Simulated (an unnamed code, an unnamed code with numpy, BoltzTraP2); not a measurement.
# HCl: electron mobility, acoustic against temperature, fitted and tested on a withheld row

System: HCl, 1 H and 1 Cl in the cell, space group I4mm. Cell as run: a = 3.832, b = 3.832, c = 3.832 Å, angles 118.6, 118.6, 92.5°, 2 atoms. From the study “HCl: polar coupling, polarons and model mobilities”.

Method: DFT PBEsol, scalar-relativistic, plane waves, PAW (unnamed code). Settings shared by all rows: cutoff 420 eV. The relaxation-time mobilities include in-scattering, computed again from the inputs after a first pass without it. The continuum model cannot tell whether a carrier traps itself on a few atoms, as holes do in many halides and oxides. Two models stand side by side: the polaron model dresses the carrier and counts polar modes alone, while the relaxation-time model keeps the bare mass and adds acoustic and impurity scattering, so their mobilities need not agree. Hellwarth's formula also reads low where kT is well under the phonon energy, by about 3kT/2ħω. These are closed-form models on parabolic, isotropic bands, good for trends.

Models at n = N_ionised = 1e16 cm^-3; no intervalley or optical deformation scattering.

The table, with one value held back:

| temperature (K) | electron mobility, acoustic (cm²/Vs) |
| --- | --- |
| 100 | 21400 |
| 150 | 11700 |
| 200 | 7570 |
| 300 | ? |
| 400 | 2680 |
| 500 | 1920 |
| 700 | 1160 |

**Question.** Choose a law, fit it, and give the withheld electron mobility, acoustic (temperature = 300 K).

**Law.** Phonon-limited mobilities often follow a power of the temperature over a limited range, a straight line of ln μ against ln T. Only rows from 200 K up are used. In symbols, ln μ = c0 + c1 ln T, with electron mobility, acoustic in cm²/Vs.

**Fit.** Least squares on 4 rows: the means are 6.01388 for ln T and 7.86045 for ln μ; the sums about the means are Sxx = 0.841449 and Sxy = -1.2598. So c1 = Sxy/Sxx = -1.4972 and c0 = 7.86045 − c1 × 6.01388 = 16.864.

| temperature (K) | ln T | ln μ | computed | fit | computed − fit |
| --- | --- | --- | --- | --- | --- |
| 200 | 5.2983 | 8.9319 | 7570 | 7565.7 | 4.3 |
| 400 | 5.9915 | 7.8936 | 2680 | 2679.9 | 0.1 |
| 500 | 6.2146 | 7.5601 | 1920 | 1918.9 | 1.1 |
| 700 | 6.5511 | 7.0562 | 1160 | 1159.4 | 0.6 |

The exponent is c1 = -1.5, so μ goes as T^-1.5 over this range. This recovers the T^(−3/2) law that the deformation-potential formula has built in.

**Prediction.** At temperature = 300 K, ln T = 5.7038, the fit gives ln μ = 8.3243, so the law predicts 4122.7 cm²/Vs. The computed value is 4120 cm²/Vs, 2.7 below the prediction (0.1 % of it). The row lies between fitted rows, so this is an interpolation.

Measured cost of this study's runs, whether or not they are used above (PBEsol, HCl, 2 atoms), all on 2 threads of Arm Neoverse V2, shared host:

| program | run | k-mesh | cutoff | dense mesh | runs | wall time |
| --- | --- | --- | --- | --- | --- | --- |
| unnamed code | SCF | 6×6×6 | 420 eV | – | 1 | 0.88 s |
| unnamed code | cell relaxation | 8×8×8 | 420 eV | – | 3 | 3.2 to 31 s each |
| unnamed code | SCF, dense-mesh levels and bands, from a saved state | 8×8×8 | 420 eV | 16×16×16 | 1 | 9.4 s |
| unnamed code | SCF and states at listed k-points, from a saved state | 8×8×8 | 420 eV | – | 1 | 4.2 s |
| BoltzTraP2 | BoltzTraP2 interpolation and integration | – | – | 16×16×16 | 2 | 3.9 to 5.9 s each |
| unnamed code | relaxation of atoms and states at listed k-points | 6×6×6 | 420 eV | – | 6 | 2 to 3.5 s each |
| unnamed code | relaxation of atoms | 6×6×6 | 420 eV | – | 2 | 1.4 to 1.9 s each |
| unnamed code | DFPT phonons | 8×8×8 | 420 eV | – | 1 | 30 s |
| unnamed code | SCF | 8×8×8 | 979.6 eV | – | 1 | 6.7 s |
| unnamed code | SCF, dense-mesh levels and bands, from a saved state | 8×8×8 | 979.6 eV | 16×16×16 | 1 | 37 s |
| unnamed code | SCF and states at listed k-points, from a saved state | 8×8×8 | 979.6 eV | – | 1 | 17 s |

[Hosts, paths, dates, database ids (printed as entryN), source tags and the programs' standing remarks are cut or masked in the printed files.]
